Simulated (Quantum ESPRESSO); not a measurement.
## PbS: pressure against volume, fitted and tested on a withheld row

The database entry behind the starting cell differs from later determinations by our own check (about 0.1 % short), so it need not match the best structure at ambient conditions.

System: PbS, 1 Pb and 1 S in the cell, space group Fm-3m. From the study “PbS (Fm-3m): a volume series of phonon spectra”.

Method: DFT LDA, scalar-relativistic, plane waves, GBRV ultrasoft pseudopotentials (Quantum ESPRESSO 7.5). Settings shared by all rows: cutoff 40 Ry, 10×10×10 k-mesh, Gaussian occupations, smearing width 0.002 Ry, SCF threshold 1.00e-12 Ry. Imaginary modes appear at V/V0 = 0.97, 0.985, 1 and 1.05, so too few stable volumes remain for a free-energy fit. The gap is near zero in part of this series and the runs use smearing, so partly filled states at the band edge can make or hide a soft mode on these k-meshes; denser meshes were not tried. The supercell is small, so only a few wavevectors are exact.

Each row is one run; the cell is scaled evenly and the fractional positions agree within 0.0002.

Computed values, one withheld (times on 8 MPI ranks of Intel Xeon at 2.70GHz, shared host):

| volume (Å³/atom) | pressure (GPa) | time |
| --- | --- | --- |
| 24.158 | 2.041 | 5.4 s |
| 24.532 | ? | 12 s |
| 24.905 | 0.017 | 10 s |
| 25.279 | -0.922 | 8.4 s |
| 25.652 | -1.793 | 8.9 s |
| 26.15 | -2.853 | 4.9 s |

Q: Choose a law, fit it, and give the withheld pressure (volume = 24.532 Å³/atom).

**Law.** The bulk modulus is B = −dP/d ln V, and it changes with volume, so the pressure is fitted as a parabola in u = ln(V/25.279). In symbols, P = c0 + c1 u + c2 u², with pressure in GPa.

**Fit.** Least squares on 5 rows gives c0 = -0.91892, c1 = -60.672 and c2 = 102.218.

| volume (Å³/atom) | u | computed | fit | computed − fit |
| --- | --- | --- | --- | --- |
| 24.158 | -0.045358 | 2.041 | 2.0434 | -0.0024 |
| 24.905 | -0.014905 | 0.017 | 0.0081 | 0.0089 |
| 25.279 | 0 | -0.922 | -0.9189 | -0.0031 |
| 25.652 | 0.014648 | -1.793 | -1.7857 | -0.0073 |
| 26.15 | 0.033875 | -2.853 | -2.8569 | 0.0039 |

At V = 25.279, where u = 0, the slope gives B = −dP/d ln V = 60.7 GPa. The fit crosses zero pressure at u = -0.0148, V = 24.91 Å³/atom.

**Prediction.** At volume = 24.532 Å³/atom, u = -0.029996, so the law predicts 0.9929 GPa. The computed value is 0.988 GPa, 0.0049 below the prediction (0.5 % of it). The row lies between fitted rows, so this is an interpolation. The miss is about equal to the rms residual of the fit, 0.0057.

[Hosts, paths, dates, database ids (printed as entryN), source tags and the programs' standing remarks are cut or masked in the printed files.]

[A step with changed settings may run another functional than the one named; its input shows which.]
